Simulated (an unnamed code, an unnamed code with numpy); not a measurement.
# FeAs2 (Lollingite): the band gap under zero-point and thermal motion, part 3 of 3

Wanted: the zero-point renormalisation and temperature dependence of the gap of FeAs2 (Lollingite). The cell was relaxed beforehand at this level; its volume lies 5.9 % under that of the starting entry.

unnamed code; DFT LDA, scalar-relativistic, plane waves, PAW.

So far, gap on the ground-state mesh (eV): step 2 (tight relaxation) 0.224; step 16 (relaxing cell and atoms, occupations fixed, V/V0 0.985) 0.227; step 19 (relaxing cell and atoms, occupations fixed, V/V0 1.015) 0.220.

**20. Band edges at this volume, V/V0 1.015 (continued)**

From the run's Fermi level; bands 1 to 46 are filled. Levels at the listed points:

```csv
k1,k2,k3,band 44 (eV),band 45 (eV),band 46 (eV),band 47 (eV),band 48 (eV),band 49 (eV)
0.5,0.5,0.5,-1.074,-0.1102,-0.1102,0.4386,0.4386,2.427
0,0,-0.2877,-0.9975,-0.9053,-0.5508,0.0922,0.7413,1.584
```

**21. Phonons, q mesh 2×2×4, V/V0 1.015**

The input, input.yaml:

```yaml
crystal:
  lattice:
    - [5.2229110416, 0.0, 0.0]
    - [0.0, 5.8845692739, 0.0]
    - [0.0, 0.0, 2.8408234951]
  atoms:
    - { symbol: Fe, position: [0.0, 0.0, 0.0] }
    - { symbol: Fe, position: [0.5, 0.5, 0.5] }
    - { symbol: As, position: [0.1802084236, 0.3604291095, 0.0] }
    - { symbol: As, position: [0.8197915764, 0.6395708905, 0.0] }
    - { symbol: As, position: [0.6802084236, 0.1395708905, 0.5] }
    - { symbol: As, position: [0.3197915764, 0.8604291095, 0.5] }
kpoints:
  mp_grid: { grid: [8, 6, 12] }
hamiltonian:
  xc: lda
scf:
  occupations: { method: fixed }
output:
  eigenvalues: true
phonons:
  method: dfpt
  qmesh: [2, 2, 4]
  temperatures: { t_max: 1000, t_step: 50 }
  qpath:
    path:
      - [[0.0, 0.0, 0.0], [0.0, 0.0, 0.5], [0.5, 0.0, 0.5], [0.5, 0.0, 0.0], [0.0, 0.0, 0.0], [0.0, 0.5, 0.0], [0.0, 0.5, 0.5], [0.5, 0.5, 0.5], [0.5, 0.5, 0.0], [0.0, 0.5, 0.0]]
      - [[0.5, 0.0, 0.0], [0.5, 0.5, 0.0]]
      - [[0.0, 0.5, 0.5], [0.0, 0.0, 0.5]]
    npoints: 10
```

On the command line:

```
$ dft run input.yaml --threads 16 --pin off --max-ram 61440MiB --backend cuda --events-out ev --progress --plain --runs-dir out
```

Elapsed: 35 s, on 1 × NVIDIA GB200 with 16 threads of Arm Neoverse V2, shared host; peak memory 6.3 GiB.

LO-TO term included. Phonon branches along the path, in cm⁻¹:

```
    point  branch 1  branch 2  branch 3  branch 4  branch 15  branch 16  branch 17  branch 18
        Γ         0         0         0       131        289        312        340        341
  halfway        82       108       154       179        303        306        317        343
        X       121       121       206       206        310        310        333        333
  halfway       114       114       179       179        308        308        328        328
        S       103       103       161       161        306        306        323        323
  halfway       114       114       146       146        307        307        324        324
        Y       115       115       127       127        310        310        360        360
  halfway        66        71        99       132        297        302        347        372
        Γ         0         0         0       131        288        289        340        376
  halfway        44        65        95       117        299        312        318        360
        Z        85        85       115       115        313        313        340        340
  halfway       130       130       159       159        305        305        330        330
        U       138       138       190       190        304        304        338        338
  halfway       134       134       186       186        300        300        334        334
        R       135       135       162       162        300        300        329        329
  halfway       138       138       154       154        301        301        320        320
        T       119       119       138       138        306        306        346        346
  halfway       101       101       124       124        312        312        342        342
        Z        85        85       115       115        313        313        340        340
jump to Y       115       115       127       127        310        310        360        360
  halfway       117       117       131       131        307        307        354        354
        T       119       119       138       138        306        306        346        346
jump to U       138       138       190       190        304        304        338        338
  halfway       130       130       198       198        306        306        336        336
        X       121       121       206       206        310        310        333        333
```

On this path the spectrum ends at 376 cm⁻¹ (at Γ). No branch goes imaginary on this path.

**22. Thermal expansion and the gap**

Mode Grüneisen parameters and the bulk modulus give the expansion, and the volume potential turns it into a shift of the gap.

This step: DFT LDA, scalar-relativistic, plane waves, PAW (unnamed code with numpy post-processing).

This step gave:

* bulk modulus: 166.6 GPa
* mean Grüneisen: 1.435
* volume deformation potential of the gap: -0.205 eV

Modes matched by rank; isotropic. Lattice part, by row:

```csv
T (K),dV/V from the static cell (%),volume expansion (1e-6/K),gap shift (meV)
0,0.443,-,-0.9
100,0.477,10.1,-1
200,0.631,19.1,-1.3
300,0.838,22,-1.7
400,1.065,23.2,-2.2
600,1.54,24.1,-3.2
800,2.026,24.5,-4.2
```

**23. Results**

| Property | Result |
| --- | --- |
| gap shift at 0 K, 1×1×2 cells (12 atoms) | -47 meV ± 6 |
| gap shift at 0 K, 2×2×3 cells (72 atoms) | -67 meV ± 4 |
| gap shift at 300 K, 2×2×3 cells (72 atoms) | -110 meV ± 4 |
| gap shift at 600 K, 2×2×3 cells (72 atoms) | -170 meV ± 4 |
| gap shift at 0 K, 2×2×4 cells (96 atoms) | -67 meV ± 1 |
| gap shift at 300 K, 2×2×4 cells (96 atoms) | -112 meV ± 2 |
| gap shift at 600 K, 2×2×4 cells (96 atoms) | -154 meV ± 2 |
| shift by zero-point expansion | -1 meV |
| further shift by expansion from 0 to 300 K | -1 meV |

What this shows: Zero-point motion shifts the gap of FeAs2 (Lollingite) by about -67 meV in a supercell of 96 atoms. From 0 to 600 K the vibrations narrow the gap by 87 meV at fixed cell. The zero-point shift moves from -47 to -67 meV between the smallest and the largest supercell, so size matters more than the noise. The crystal is polar: long-wave LO modes that the supercell lacks would add about -20 meV at 0 K by a Fröhlich model. The method is adiabatic and samples the harmonic distribution with a few configurations. The expansion comes from force constants on a 2×2×4 mesh, too coarse for the soft acoustic modes that set it at low temperature. Spin–orbit coupling is left out, which can shift and split bands of the heavier elements.

Comparison with the measured values:

```
                 quantity  measured              LDA
band gap (least gap) (eV)       0.2  0.21 (+0.01 eV)
```

Measured values from arxiv:0910.0784 (2009).

How well it matches: The band gap is off by +0.01 eV. Zero-point and thermal motion shift the measured gap. The magnetic state of these runs (no moments) need not be that of the sample, so the match is not graded. Limits of convergence are named above.

[Launcher and loader lines and one remark on files are left out of these logs.]

[Logs are printed without paths, hosts, clocks, repeated set-up lines and the standing remarks that a program may print on its own settings, such as how far it seeks lower states.]

[Hosts, paths, dates, database ids (printed as entryN), source tags and the programs' standing remarks are cut or masked in the printed files.]
